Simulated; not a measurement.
# Collinear magnetic orders of Sr2YIrO6, part 3 of 3

A self-consistent run ends on one state, which hangs on the start. Several orders of Sr2YIrO6 are therefore started and their energies compared.

Plane-wave spin-polarised DFT; first run at PBEsol with U = 2 eV on Ir d; each input names its own settings.

So far, largest site moment (μB): step 2 (order 1, typed as ferro ++) 0.810; step 3 (start 2: antiferro q=(1/2,0,0) +−+−) 0.794; step 4 (start 3: antiferro q=(0,0,1/2) +−+−) 0.800; step 5 (start 4: antiferro q=(0,1/2,0) +−+−) 0.792.

### 6. Start 5: antiferro q=(1/2,1/2,0) +−+−

Level of this step: PBEsol with U = 2 eV on Ir d; plane-wave spin-polarised DFT, collinear, default PAW files, self-consistent single point.

To compare like with like, the orbital state of the lowest run so far is carried over.

The cell is doubled to 40 atoms to hold this order.

This run holds the same structure in another cell (a 5.825 → 11.650 Å, b 11.760 → 8.277 Å, α 90.0 → 113.7°, γ 90.0 → 45.3°).

Contents of input.yaml:

```yaml
crystal:
  lattice:
    - [11.649772, 0.0, 0.0]
    - [5.824886, 5.87991, 0.0]
    - [-5.76924, 0.0, 8.270439]
  atoms:
    - { symbol: Sr, position: [0.8886, 0.9641, 0.749209] }
    - { symbol: Sr, position: [0.3886, 0.9641, 0.749209] }
    - { symbol: Sr, position: [0.8973, 0.4641, 0.750791] }
    - { symbol: Sr, position: [0.3973, 0.4641, 0.750791] }
    - { symbol: Sr, position: [0.1114, 0.0359, 0.250791] }
    - { symbol: Sr, position: [0.6114, 0.0359, 0.250791] }
    - { symbol: Sr, position: [0.1027, 0.5359, 0.249209] }
    - { symbol: Sr, position: [0.6027, 0.5359, 0.249209] }
    - { symbol: "Y", position: [0.75, 0.5, 0.0] }
    - { symbol: "Y", position: [0.25, 0.5, 0.0] }
    - { symbol: "Y", position: [0.0, 0.0, 0.5] }
    - { symbol: "Y", position: [0.5, 0.0, 0.5] }
    - { symbol: Ir, position: [0.25, 0.0, 0.0], spin: 1.0 }
    - { symbol: Ir, position: [0.75, 0.0, 0.0], spin: -1.0 }
    - { symbol: Ir, position: [0.0, 0.5, 0.5], spin: 1.0 }
    - { symbol: Ir, position: [0.5, 0.5, 0.5], spin: -1.0 }
    - { symbol: O, position: [0.144517, 0.518149, 0.734753] }
    - { symbol: O, position: [0.644517, 0.518149, 0.734753] }
    - { symbol: O, position: [0.087334, 0.018149, 0.765247] }
    - { symbol: O, position: [0.587334, 0.018149, 0.765247] }
    - { symbol: O, position: [0.855483, 0.481851, 0.265247] }
    - { symbol: O, position: [0.355483, 0.481851, 0.265247] }
    - { symbol: O, position: [0.912666, 0.981851, 0.234753] }
    - { symbol: O, position: [0.412666, 0.981851, 0.234753] }
    - { symbol: O, position: [0.9424145, 0.772219, 0.460586] }
    - { symbol: O, position: [0.4424145, 0.772219, 0.460586] }
    - { symbol: O, position: [0.0353665, 0.272219, 0.039414] }
    - { symbol: O, position: [0.5353665, 0.272219, 0.039414] }
    - { symbol: O, position: [0.0575855, 0.227781, 0.539414] }
    - { symbol: O, position: [0.5575855, 0.227781, 0.539414] }
    - { symbol: O, position: [0.9646335, 0.727781, 0.960586] }
    - { symbol: O, position: [0.4646335, 0.727781, 0.960586] }
    - { symbol: O, position: [0.267153, 0.199585, 0.962542] }
    - { symbol: O, position: [0.767153, 0.199585, 0.962542] }
    - { symbol: O, position: [0.783262, 0.699585, 0.537458] }
    - { symbol: O, position: [0.283262, 0.699585, 0.537458] }
    - { symbol: O, position: [0.732847, 0.800415, 0.037458] }
    - { symbol: O, position: [0.232847, 0.800415, 0.037458] }
    - { symbol: O, position: [0.216738, 0.300415, 0.462542] }
    - { symbol: O, position: [0.716738, 0.300415, 0.462542] }
magnetization:
  spin_polarized: true
kpoints:
  mp_grid: { grid: [3, 6, 4] }
hamiltonian:
  xc: pbesol
  hubbard:
    occupation_matrices:
      a6_more:
        matrix:
          - [0.5662, 0.1681, -0.0395, -0.0189, 0.009]
          - [0.1681, 0.9234, 0.0121, 0.0023, -0.0197]
          - [-0.0395, 0.0121, 0.9606, -0.0341, -0.1026]
          - [-0.0189, 0.0023, -0.0341, 0.9455, -0.136]
          - [0.009, -0.0197, -0.1026, -0.136, 0.5639]
      a6_less:
        matrix:
          - [0.4961, 0.0504, -0.0355, 0.0164, -0.0002]
          - [0.0504, 0.5802, -0.0334, 0.044, -0.0144]
          - [-0.0355, -0.0334, 0.7092, -0.1022, -0.0299]
          - [0.0164, 0.044, -0.1022, 0.628, -0.0324]
          - [-0.0002, -0.0144, -0.0299, -0.0324, 0.492]
      a7_more:
        matrix:
          - [0.5662, 0.1681, 0.0395, -0.0189, -0.009]
          - [0.1681, 0.9234, -0.0121, 0.0023, 0.0197]
          - [0.0395, -0.0121, 0.9606, 0.0341, -0.1026]
          - [-0.0189, 0.0023, 0.0341, 0.9455, 0.136]
          - [-0.009, 0.0197, -0.1026, 0.136, 0.5639]
      a7_less:
        matrix:
          - [0.4961, 0.0504, 0.0355, 0.0164, 0.0002]
          - [0.0504, 0.5802, 0.0334, 0.044, 0.0144]
          - [0.0355, 0.0334, 0.7092, 0.1022, -0.0299]
          - [0.0164, 0.044, 0.1022, 0.628, 0.0324]
          - [0.0002, 0.0144, -0.0299, 0.0324, 0.492]
    sites:
      - { site: 12, l: d, u_eff: 2.0, starting_ns: [{ spin: up, occupation_matrix: a6_more }, { spin: down, occupation_matrix: a6_less }] }
      - { site: 13, l: d, u_eff: 2.0, starting_ns: [{ spin: up, occupation_matrix: a6_less }, { spin: down, occupation_matrix: a6_more }] }
      - { site: 14, l: d, u_eff: 2.0, starting_ns: [{ spin: up, occupation_matrix: a7_more }, { spin: down, occupation_matrix: a7_less }] }
      - { site: 15, l: d, u_eff: 2.0, starting_ns: [{ spin: up, occupation_matrix: a7_less }, { spin: down, occupation_matrix: a7_more }] }
    projectors: ortho-atomic
scf:
  occupations: { method: fermi_dirac, width: 0.02 }
  lower_state_search: "off"
checkpoint:
  write: ground.run
  compress: false
  write_wavefunctions: false
  write_every: 100000
```

Launch:

```bash
$ dft run input.yaml --threads 32 --pin off --max-ram 143360MiB --backend cuda --events-out ev --progress --plain --runs-dir out
```

Numbers of over 12 decimals in the logs are rounded to 6 here.

The log of the run:

```text
[...]
Crystal: 40 atoms, lattice volume = 566.522 Å³
Basis set: ecut = 420 eV, 11023 PW (Γ)
Bands: 210, of which v1, the nominal top of the filled ones, is band 168 counted from 1 (167 counted from 0)
Symmetry: 2 space group operations
[...]
k-points: 28 of 72 (time reversal used)
[...]
Free energy (F): -103803.482030 eV
[...]
Internal energy: -103803.481895 eV  (E = F + TS)
E sigma→0 (E₀):  -103803.481963 eV
Entropy (-TS):   -0.000135 eV (-0.003 meV/atom)
Fermi energy:    10.036959 eV
[...]
--- Specified on-site occupations, and those of the state reported ---
  electrons in the specified blocks: 27.4604 specified, 27.3919 found
[...]
Occupation matrices written to <dir>
[key lines of the parts left out:]
SCF converged after 22 iterations
Magnetization: 0.0000 μB (168.0000 up, 168.0000 down)
```

Wall time 6.5 s (1 × NVIDIA GB200 with 32 threads of Arm Neoverse V2, shared host); peak memory 2.3 GiB; 85 s of CPU time.

The run ends antiferromagnetic, with moments up to 0.780 μB, 1.65 meV an atom above the first run in free energy.

### 7. Ranking

Lowest of the starts tried; no proof of the ground state. Ranking, by row:

```
                 typed order        final state  order kept  energy over the lowest (meV an atom)  energy (meV a magnetic atom)  largest moment (μB)  net moment (μB a cell)  atoms
                    ferro ++      ferromagnetic         yes                                     0                             0                 0.81                       4     20
  antiferro q=(1/2,0,0) +-+-  antiferromagnetic         yes                                 1.391                         13.91                0.794                       0     40
  antiferro q=(0,0,1/2) +-+-  antiferromagnetic         yes                                 1.558                         15.58                  0.8                       0     40
antiferro q=(1/2,1/2,0) +-+-  antiferromagnetic         yes                                 1.652                         16.52                 0.78                       0     40
  antiferro q=(0,1/2,0) +-+-  antiferromagnetic         yes                                 2.271                         22.71                0.792                       0     40
```

### 8. Do the couplings give these energies?

Couplings from a run on the lowest state (constrained moments), for some of the shells:

```
 pair  distance (Å)  mean J (meV)  range within the shell (meV)
Ir–Ir          5.82          1.85                             0
Ir–Ir          5.84          3.14                             0
Ir–Ir          5.86          2.50                             0
Ir–Ir          5.88          3.69                             0
Ir–Ir          8.27        0.0351                          0.37
Ir–Ir         10.08       -0.0566                          0.11
Ir–Ir         10.13       -0.0290                             0
Ir–Ir         10.15       -0.0472                         0.076
```

With E = −Σ J e·e over ordered pairs, summed pair by pair out to 11.73 Å, the orders cost (meV a magnetic atom):

```
                 typed order  self-consistent  from the couplings
                    ferro ++              0.0                 0.0
  antiferro q=(1/2,0,0) +-+-             13.9                26.7
  antiferro q=(0,0,1/2) +-+-             15.6                19.7
antiferro q=(1/2,1/2,0) +-+-             16.5                42.9
  antiferro q=(0,1/2,0) +-+-             22.7                36.2
```

### 9. Results

* lowest state found: ferromagnetic (typed ferro ++)
* largest site moment in that state: 0.810 μB
* net moment a cell in that state: 4 μB
* next state: antiferromagnetic, 13.9 meV a magnetic atom higher

Of the runs that finished, the ferromagnetic state from the start «ferro ++» lies lowest, with moments up to 0.810 μB, 14 meV a magnetic atom below the next, an antiferromagnetic state. The moments on Ir change by no more than 4 % between the orders, so they keep their size. The couplings rank the orders otherwise than the self-consistent runs; why was not tested.

To bear in mind: Only free energies at a smearing of 0.02 eV are compared; with states at the Fermi level the differences shift at zero width. Only the starts of this study were tried; further patterns, canted and longer-period orders are not in the ranking. The cell is a computed entry of a database, at its computed volume; whether it is the phase that this substance takes at low temperature was not checked, so the results belong to this structure alone. The self-consistent state leaves out spin–orbit coupling, though moments sit on 4d or 5d atoms.

[Logs and program files are shortened in this print: banners, set-up blocks, solver, clock and traceback lines can be left out without a mark of their own.]

[Logs are printed without paths, hosts, clocks, repeated set-up lines and the standing remarks that a program may print on its own settings, such as how far it seeks lower states.]

[Hosts, paths, dates, database ids (printed as entryN), source tags and the programs' standing remarks are cut or masked in the printed files.]

[Where a cell is said to come from a database of computed structures, the database is the Materials Project.]
